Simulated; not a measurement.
# Band gap of GaCuCCl4O (P-1) from density functionals to GW

Aim: the gap of GaCuCCl4O (P-1) at several levels of theory on one structure, with the time that each takes.

Program: an electronic-structure code. Level of theory: density functionals, hybrids and G0W0, plane waves, PAW. Results are calculated unless marked as measured.

Report form: the programs' logs are mostly left out.

In doubt: one-shot GW on d or f shells is unsure (steps 10, 11, 12), so the values of those runs are not to be relied on; masses and optical values from hybrid runs of this build are listed as unsure (step 11), which bears on the screening that GW takes from such a start.

## Step 1: The structure

The cell holds 16 atoms: 2 Ga, 2 Cu, 2 C, 8 Cl and 2 O. Cell: a = 6.877 Å, b = 7.015 Å, c = 8.759 Å, α = 81.0°, β = 69.5°, γ = 85.7°. It derives from GaCuCCl4O.

Geometry: measured cell, ions relaxed with PBE. The runs that relaxed it are not among those shown.

The logs state that the PAW files were generated under PBE.

## Step 2: LDA on the 4×4×4 mesh

This step: DFT, LDA, plane waves, PAW; PAW set soft_1.

The input, input.yaml:

```yaml
crystal:
  lattice:
    - [6.8769, 0.0, 0.0]
    - [0.522228115, 6.9960358808, 0.0]
    - [3.0741926905, 1.1449101349, 8.1219214749]
  atoms:
    - { symbol: Ga, position: [0.2081665666, 0.7574132111, 0.7643240985] }
    - { symbol: Ga, position: [0.7918334334, 0.2425867889, 0.2356759015] }
    - { symbol: Cu, position: [0.022745104, 0.7338024064, 0.2203571138] }
    - { symbol: Cu, position: [0.977254896, 0.2661975936, 0.7796428862] }
    - { symbol: C, position: [0.2827240723, 0.7757339647, 0.2143510568] }
    - { symbol: C, position: [0.7172759277, 0.2242660353, 0.7856489432] }
    - { symbol: Cl, position: [0.9210642142, 0.756937292, 0.9889027727] }
    - { symbol: Cl, position: [0.0789357858, 0.243062708, 0.0110972273] }
    - { symbol: Cl, position: [0.7852164132, 0.9565929156, 0.3873724251] }
    - { symbol: Cl, position: [0.2147835868, 0.0434070844, 0.6126275749] }
    - { symbol: Cl, position: [0.8424017929, 0.4560128272, 0.3819958627] }
    - { symbol: Cl, position: [0.1575982071, 0.5439871728, 0.6180041373] }
    - { symbol: Cl, position: [0.4876463372, 0.6931938752, 0.8219630673] }
    - { symbol: Cl, position: [0.5123536628, 0.3068061248, 0.1780369327] }
    - { symbol: O, position: [0.4396928157, 0.8115366937, 0.2184202269] }
    - { symbol: O, position: [0.5603071843, 0.1884633063, 0.7815797731] }
kpoints:
  mp_grid: { grid: [4, 4, 4] }
  band_path:
    path:
      - [0.0, 0.0, 0.0]
      - [0.0, -0.5, 0.0]
      - [-0.5, 0.0, 0.0]
      - [0.0, 0.0, -0.5]
      - [-0.5, -0.5, -0.5]
      - [-0.5, 0.0, -0.5]
      - [0.0, -0.5, -0.5]
      - [-0.5, -0.5, 0.0]
    npoints: 1
hamiltonian:
  xc: lda
  pseudopotentials: { kind: paw, paw: { folder: soft_1 }, xc_functional: pbe }
scf:
  occupations: { method: fixed }
  n_extra_bands: 9
output:
  eigenvalues: true
  forces: true
  stress: true
  write_density: true
  write_potential: true
  elf: true
  volumetric_format: npy
```

Started as:

```
$ dft run input.yaml --threads 2 --pin off --max-ram 73728MiB --backend cuda --events-out ev --progress --plain --runs-dir out --devices 1 --max-vram 13GiB
```

Elapsed: 9.3 s, on 1 × NVIDIA H100 80GB HBM3 (shared by 6 runs) with 2 threads of AMD EPYC 7R13 (Zen 3), shared host; peak memory 1.4 GiB; 10 s of CPU time.

Numbers from this step:

| Property | Result |
| --- | --- |
| pressure | -3.077 GPa |
| gap | 3.044 eV |
| valence top at | k = (0.250, -0.250, 0.250) |
| conduction bottom at | Γ |
| least direct gap | 3.060 eV |

Over mesh and listed points the gap is 3.044 eV, from k = (0.250, -0.250, 0.250) to k = Γ. The least direct gap found is 3.060 eV, at k = Γ.

## Step 3: PBEsol on the 4×4×4 mesh

This step: DFT, PBEsol, plane waves, PAW; PAW set soft_1.

input.yaml, as its differences from that of step 2:

```diff
@@ -36,3 +36,3 @@
 hamiltonian:
-  xc: lda
+  xc: pbesol
   pseudopotentials: { kind: paw, paw: { folder: soft_1 }, xc_functional: pbe }
@@ -45,5 +45 @@
   stress: true
-  write_density: true
-  write_potential: true
-  elf: true
-  volumetric_format: npy
```

Wall time 11 s (1 × NVIDIA H100 80GB HBM3 (shared by 6 runs) with 2 threads); peak memory 1.1 GiB.

Numbers from this step:

```yaml
pressure: -1.006 GPa
gap: 3.111 eV
valence_top_at: k = (0.250, -0.250, 0.250)
conduction_bottom_at: Γ
least_direct_gap: 3.128 eV
```

Over mesh and listed points the gap is 3.111 eV, from k = (0.250, -0.250, 0.250) to k = Γ. The least direct gap found is 3.128 eV, at k = Γ. PBEsol against LDA: 3.111 − 3.044 = +0.067 eV, with the same mesh, files and cutoff, and both edges at the same k points.

## Step 4: PBE on the 4×4×4 mesh

Levels along a band path and on the mesh show where this functional puts the band edges.

This step: DFT, PBE, plane waves, PAW; PAW set soft_1.

input.yaml, as its differences from that of step 3:

```diff
@@ -26,16 +26,12 @@
     path:
-      - [0.0, 0.0, 0.0]
-      - [0.0, -0.5, 0.0]
-      - [-0.5, 0.0, 0.0]
-      - [0.0, 0.0, -0.5]
-      - [-0.5, -0.5, -0.5]
-      - [-0.5, 0.0, -0.5]
-      - [0.0, -0.5, -0.5]
-      - [-0.5, -0.5, 0.0]
-    npoints: 1
+      - [[0.0, 0.0, 0.0], [0.0, -0.5, 0.0]]
+      - [[-0.5, 0.0, 0.0], [0.0, 0.0, 0.0], [0.0, 0.0, -0.5]]
+      - [[-0.5, -0.5, -0.5], [0.0, 0.0, 0.0], [-0.5, 0.0, -0.5]]
+      - [[0.0, -0.5, -0.5], [0.0, 0.0, 0.0], [-0.5, -0.5, 0.0]]
+    npoints: 10
 hamiltonian:
-  xc: pbesol
-  pseudopotentials: { kind: paw, paw: { folder: soft_1 }, xc_functional: pbe }
+  xc: pbe
+  pseudopotentials: { kind: paw, paw: { folder: soft_1 } }
 scf:
-  occupations: { method: fixed }
+  occupations: { method: fermi_dirac, width: 0.02 }
   n_extra_bands: 9
@@ -45 +41,5 @@
   stress: true
+  write_density: true
+  write_potential: true
+  elf: true
+  volumetric_format: npy
```

Wall time 20 s (1 × NVIDIA H100 80GB HBM3 (shared by 6 runs) with 2 threads); peak memory 1.5 GiB.

Numbers from this step:

```yaml
pressure: 0.9498 GPa
gap: 3.150 eV
valence_top_at: X
conduction_bottom_at: Γ
least_direct_gap: 3.166 eV
```

Over mesh and path the gap is 3.150 eV, from k = (0.000, -0.500, 0.000) to k = Γ. The least direct gap found is 3.166 eV, at k = Γ. PBE against PBEsol: 3.150 − 3.111 = +0.039 eV. Mesh, set of files and cutoff are the same, but the valence top lies at another k point, so this need not be the shift of one pair of states.

## Step 5: PBE+SOC on the 4×4×4 mesh

This run has two-component orbitals with spin-orbit coupling.

This step: DFT, PBE with spin-orbit coupling, plane waves, PAW; PAW set soft_1.

input.yaml, as its differences from that of step 4:

```diff
@@ -26,13 +26,20 @@
     path:
-      - [[0.0, 0.0, 0.0], [0.0, -0.5, 0.0]]
-      - [[-0.5, 0.0, 0.0], [0.0, 0.0, 0.0], [0.0, 0.0, -0.5]]
-      - [[-0.5, -0.5, -0.5], [0.0, 0.0, 0.0], [-0.5, 0.0, -0.5]]
-      - [[0.0, -0.5, -0.5], [0.0, 0.0, 0.0], [-0.5, -0.5, 0.0]]
-    npoints: 10
+      - [0.0, 0.0, 0.0]
+      - [0.0, -0.5, 0.0]
+      - [-0.5, 0.0, 0.0]
+      - [0.0, 0.0, -0.5]
+      - [-0.5, -0.5, -0.5]
+      - [-0.5, 0.0, -0.5]
+      - [0.0, -0.5, -0.5]
+      - [-0.5, -0.5, 0.0]
+    npoints: 1
 hamiltonian:
   xc: pbe
-  pseudopotentials: { kind: paw, paw: { folder: soft_1 } }
+  pseudopotentials: { kind: paw_fr, paw: { folder: soft_1 } }
 scf:
-  occupations: { method: fermi_dirac, width: 0.02 }
-  n_extra_bands: 9
+  occupations: { method: fixed }
+  n_extra_bands: 18
+magnetization:
+  noncollinear: true
+  spin_orbit: true
 output:
@@ -41,5 +48 @@
   stress: true
-  write_density: true
-  write_potential: true
-  elf: true
-  volumetric_format: npy
```

Wall time 22 s (1 × NVIDIA H100 80GB HBM3 (shared by 6 runs) with 2 threads); peak memory 1.5 GiB.

Numbers from this step:

```yaml
pressure: 0.9471 GPa
gap: 3.140 eV
valence_top_at: X
conduction_bottom_at: Γ
least_direct_gap: 3.156 eV
```

Over mesh and listed points the gap is 3.140 eV, from k = (0.000, -0.500, 0.000) to k = Γ. The least direct gap found is 3.156 eV, at k = Γ. PBE+SOC against PBE: 3.140 − 3.150 = −0.010 eV, with the same mesh, set of files (read in its fully relativistic form for the spin-orbit run) and cutoff, and both edges at the same k points. The spin-orbit run sees mesh and listed points alone, so its gap is an upper bound: the coupling can move an edge off these points, and the change over the zone, its sign included where it is small, is not known.

## Step 6: r2SCAN on the 4×4×4 mesh

r2SCAN is a meta-GGA: it depends on the kinetic-energy density as well as on the density and its gradient.

This step: DFT, r2SCAN, plane waves, PAW; PAW set soft_1.

input.yaml, as its differences from that of step 5:

```diff
@@ -36,10 +36,7 @@
 hamiltonian:
-  xc: pbe
-  pseudopotentials: { kind: paw_fr, paw: { folder: soft_1 } }
+  xc: r2scan
+  pseudopotentials: { kind: paw, paw: { folder: soft_1 } }
 scf:
   occupations: { method: fixed }
-  n_extra_bands: 18
-magnetization:
-  noncollinear: true
-  spin_orbit: true
+  n_extra_bands: 9
 output:
@@ -48 +45,5 @@
   stress: true
+  write_density: true
+  write_potential: true
+  elf: true
+  volumetric_format: npy
```

It took 15 s on 1 × NVIDIA H100 80GB HBM3 (shared by 6 runs) with 2 threads; peak memory 2 GiB; 21 s of CPU time.

This step gave:

| Item | Value |
| --- | --- |
| pressure | -0.9853 GPa |
| gap | 3.584 eV |
| valence top at | X |
| conduction bottom at | Γ |
| least direct gap | 3.601 eV |

Over mesh and listed points the gap is 3.584 eV, from k = (0.000, -0.500, 0.000) to k = Γ. The least direct gap found is 3.601 eV, at k = Γ. r2SCAN against PBE: 3.584 − 3.150 = +0.434 eV. The runs also differ in plane-wave cutoff (420 eV and 500 eV), so how much of this comes from the functional alone is not known.

## Step 7: HSE06 on the 2×2×2 mesh

HSE06 mixes in a quarter of exact exchange at short range.

This step: DFT, HSE06, plane waves, PAW; PAW set soft_1.

input.yaml, as its differences from that of step 6:

```diff
@@ -23,3 +23,3 @@
 kpoints:
-  mp_grid: { grid: [4, 4, 4] }
+  mp_grid: { grid: [2, 2, 2] }
   band_path:
@@ -36,3 +36,3 @@
 hamiltonian:
-  xc: r2scan
+  xc: hse06
   pseudopotentials: { kind: paw, paw: { folder: soft_1 } }
@@ -43,7 +43 @@
   eigenvalues: true
-  forces: true
-  stress: true
-  write_density: true
-  write_potential: true
-  elf: true
-  volumetric_format: npy
```

Run time: 62 s. Hardware: 1 × NVIDIA H100 80GB HBM3 (shared by 6 runs) with 2 threads; peak memory 1.6 GiB.

Numbers from this step:

- gap: 4.935 eV
- valence top at: X
- conduction bottom at: Γ
- least direct gap: 4.942 eV
- exact-exchange fraction: 0.25

Over mesh and listed points the gap is 4.935 eV, from k = (0.000, -0.500, 0.000) to k = Γ. The least direct gap found is 4.942 eV, at k = Γ. HSE06 against PBE: 4.935 − 3.150 = +1.785 eV. The runs also differ in mesh (4×4×4 and 2×2×2), so how much of this comes from the functional alone is not known.

## Step 8: PBE0 on the 2×2×2 mesh

PBE0 mixes in a quarter of exact exchange at all distances.

This step: DFT, PBE0, plane waves, PAW; PAW set soft_1.

input.yaml, as its differences from that of step 7:

```diff
@@ -36,3 +36,3 @@
 hamiltonian:
-  xc: hse06
+  xc: pbe0
   pseudopotentials: { kind: paw, paw: { folder: soft_1 } }
```

Run time: 59 s. Hardware: 1 × NVIDIA H100 80GB HBM3 (shared by 6 runs) with 2 threads; peak memory 1.6 GiB.

Numbers from this step:

| Property | Result |
| --- | --- |
| gap | 5.695 eV |
| valence top at | X |
| conduction bottom at | Γ |
| least direct gap | 5.702 eV |
| exact-exchange fraction | 0.25 |

Over mesh and listed points the gap is 5.695 eV, from k = (0.000, -0.500, 0.000) to k = Γ. The least direct gap found is 5.702 eV, at k = Γ. PBE0 against HSE06: 5.695 − 4.935 = +0.760 eV, with the same mesh, files and cutoff, and both edges at the same k points.

## Step 9: DDH-PBE0 on the 2×2×2 mesh

The input asks for a share of exact exchange of one over the crystal's ε∞, which the program works out first.

This step: DFT, dielectric-dependent PBE0 (fraction 1/eps_inf of PBE), plane waves, PAW; PAW set soft_1.

input.yaml, as its differences from that of step 8:

```diff
@@ -22,2 +22,3 @@
     - { symbol: O, position: [0.5603071843, 0.1884633063, 0.7815797731] }
+  host: atoms
 kpoints:
@@ -36,3 +37,6 @@
 hamiltonian:
-  xc: pbe0
+  xc:
+    exchange: pbe
+    correlation: pbe
+    exx: { coeff: inverse_dielectric }
   pseudopotentials: { kind: paw, paw: { folder: soft_1 } }
@@ -43 +47,5 @@
   eigenvalues: true
+  write_density: true
+  write_potential: true
+  elf: true
+  volumetric_format: npy
```

Wall time 2 min (1 × NVIDIA H100 80GB HBM3 (shared by 6 runs) with 2 threads); peak memory 2.9 GiB.

Numbers from this step:

* gap: 6.738 eV
* valence top at: X
* conduction bottom at: Γ
* least direct gap: 6.738 eV
* exact-exchange fraction: 0.3499

Over mesh and listed points the gap is 6.738 eV, from k = (0.000, -0.500, 0.000) to k = Γ, and equal within 1 meV to the least direct gap at k = Γ. DDH-PBE0 against PBE0: 6.738 − 5.695 = +1.043 eV, with the same mesh, files and cutoff, and both edges at the same k points.

## Step 10: G0W0@PBE, 2×2×2 mesh, 887 empty bands, screening to 100 eV, PAW set soft_1 files

G0W0 replaces the xc potential by a self-energy built once from the orbitals of the start. Levels are corrected in the window of bands that the input names, at points of the mesh.

This step: G0W0 on PBE, plane waves, PAW; PAW set soft_1.

input.yaml, as its differences from that of step 9:

```diff
@@ -22,21 +22,6 @@
     - { symbol: O, position: [0.5603071843, 0.1884633063, 0.7815797731] }
-  host: atoms
 kpoints:
   mp_grid: { grid: [2, 2, 2] }
-  band_path:
-    path:
-      - [0.0, 0.0, 0.0]
-      - [0.0, -0.5, 0.0]
-      - [-0.5, 0.0, 0.0]
-      - [0.0, 0.0, -0.5]
-      - [-0.5, -0.5, -0.5]
-      - [-0.5, 0.0, -0.5]
-      - [0.0, -0.5, -0.5]
-      - [-0.5, -0.5, 0.0]
-    npoints: 1
 hamiltonian:
-  xc:
-    exchange: pbe
-    correlation: pbe
-    exx: { coeff: inverse_dielectric }
+  xc: pbe
   pseudopotentials: { kind: paw, paw: { folder: soft_1 } }
@@ -44,8 +29,7 @@
   occupations: { method: fixed }
-  n_extra_bands: 9
-output:
-  eigenvalues: true
-  write_density: true
-  write_potential: true
-  elf: true
-  volumetric_format: npy
+gw:
+  n_empty_bands: 887
+  ecut_chi: 100.0
+  qp_bands: [v4, c4]
+  qp_kpoints: band_edges
+  screening: { model: contour_deformation }
```

Elapsed: 53 s, on 1 × NVIDIA H100 80GB HBM3 (shared by 6 runs) with 2 threads; peak memory 3.2 GiB.

This step gave:

```
bands summed                                    : 957
RPA ε∞ on this mesh (eigenvalues)               : 2.586, 2.721, 2.889
plane waves in the screening matrix             : 893
G0W0 gap over the corrected points              : 5.545 eV
k of the valence top                            : 0, -0.5, 0
k of the conduction bottom                      : 0, 0, 0
starting gap on the mesh                        : 3.151 eV
Z at the valence top                            : 0.7140
Z at the conduction bottom                      : 0.8102
least direct G0W0 gap over the corrected points : 5.563 eV
```

Over all 8 irreducible mesh points the G0W0 gap is 5.545 eV, from k = (0.000, -0.500, 0.000) to k = Γ. The PBE gap of this run on the mesh is 3.151 eV. The two states that bound the G0W0 gap lie that far apart at the start, so the correction of the gap is 5.545 − 3.151 = +2.394 eV.

## Step 11: G0W0@HSE06, 2×2×2 mesh, 412 empty bands, screening to 60 eV, PAW set soft_1 files

This step: G0W0 on HSE06, plane waves, PAW; PAW set soft_1.

input.yaml, as its differences from that of step 10:

```diff
@@ -25,3 +25,3 @@
 hamiltonian:
-  xc: pbe
+  xc: hse06
   pseudopotentials: { kind: paw, paw: { folder: soft_1 } }
@@ -30,4 +30,4 @@
 gw:
-  n_empty_bands: 887
-  ecut_chi: 100.0
+  n_empty_bands: 412
+  ecut_chi: 60
   qp_bands: [v4, c4]
```

The job ended after 2.1 min (1 × NVIDIA H100 80GB HBM3 (shared by 6 runs) with 2 threads; peak memory 2.7 GiB; 2.3 min of CPU time).

Numbers from this step:

```yaml
bands_summed: 482
rpa_eps_infinity_on_this_mesh_eigenvalues: 2.285, 2.374, 2.459
plane_waves_in_the_screening_matrix: 421
g0w0_gap_over_the_corrected_points: 6.582 eV
k_of_the_valence_top: 0, -0.5, 0
k_of_the_conduction_bottom: 0, 0, 0
starting_gap_on_the_mesh: 4.935 eV
z_at_the_valence_top: 0.7721
z_at_the_conduction_bottom: 0.8481
least_direct_g0w0_gap_over_the_corrected_points: 6.595 eV
```

Over all 8 irreducible mesh points the G0W0 gap is 6.582 eV, from k = (0.000, -0.500, 0.000) to k = Γ. The HSE06 gap of this run on the mesh is 4.935 eV. The two states that bound the G0W0 gap lie that far apart at the start, so the correction of the gap is 6.582 − 4.935 = +1.647 eV. G0W0@HSE06 against G0W0@PBE with 482 bands (a further run, in the table below): 6.582 − 5.946 = +0.636 eV, with the same mesh, files and cutoffs, and both edges at the same k points.

## Step 12: G0W0@LDA, 2×2×2 mesh, 412 empty bands, screening to 60 eV, PAW set soft_1 files

This step: G0W0 on LDA, plane waves, PAW; PAW set soft_1.

input.yaml, as its differences from that of step 11:

```diff
@@ -25,4 +25,4 @@
 hamiltonian:
-  xc: hse06
-  pseudopotentials: { kind: paw, paw: { folder: soft_1 } }
+  xc: lda
+  pseudopotentials: { kind: paw, paw: { folder: soft_1 }, xc_functional: pbe }
 scf:
```

Wall time 31 s (1 × NVIDIA H100 80GB HBM3 (shared by 6 runs) with 2 threads); peak memory 2 GiB; 45 s of CPU time.

This step gave:

```yaml
bands_summed: 482
rpa_eps_infinity_on_this_mesh_eigenvalues: 2.704, 2.837, 3.042
plane_waves_in_the_screening_matrix: 421
g0w0_gap_over_the_corrected_points: 5.834 eV
k_of_the_valence_top: 0, -0.5, 0
k_of_the_conduction_bottom: 0, 0, 0
starting_gap_on_the_mesh: 3.045 eV
z_at_the_valence_top: 0.7190
z_at_the_conduction_bottom: 0.8103
least_direct_g0w0_gap_over_the_corrected_points: 5.845 eV
```

Over all 8 irreducible mesh points the G0W0 gap is 5.834 eV, from k = (0.000, -0.500, 0.000) to k = Γ. The LDA gap of this run on the mesh is 3.045 eV. The two states that bound the G0W0 gap lie that far apart at the start, so the correction of the gap is 5.834 − 3.045 = +2.789 eV. G0W0@LDA against G0W0@HSE06 with 482 bands: 5.834 − 6.582 = −0.748 eV, with the same mesh, files and cutoffs, and both edges at the same k points. The program marks 17 of the 64 corrected levels as in doubt (energies apart), neither edge state among them.

(Part 1 of 2 ends here.)

[Paths, hosts, dates, memory and timing lines, banners, echoed tables and standing remarks are left out of the program output.]

[Logs are printed without paths, hosts, clocks, repeated set-up lines and the standing remarks that a program may print on its own settings, such as how far it seeks lower states.]

[Runs of the session that timed out or met a known fault of the program may be left out.]

[Cells called generated may have been cut or substituted from an entry of the Crystallography Open Database or the Materials Project.]

[Hosts, paths, dates, database ids (printed as entryN), source tags and the programs' standing remarks are cut or masked in the printed files.]

[Where an RPA ε∞ is given, it is that of the G0W0 mesh and is not shown converged in it. Names of k-points follow the symmetry that the program found, which can be lower than the space group named. Band edges on a path are those of the sampled points; other points can move an edge, and change direct to indirect where valleys lie close.]

[Hybrid gaps are those of their k-mesh and are not shown converged in it.]
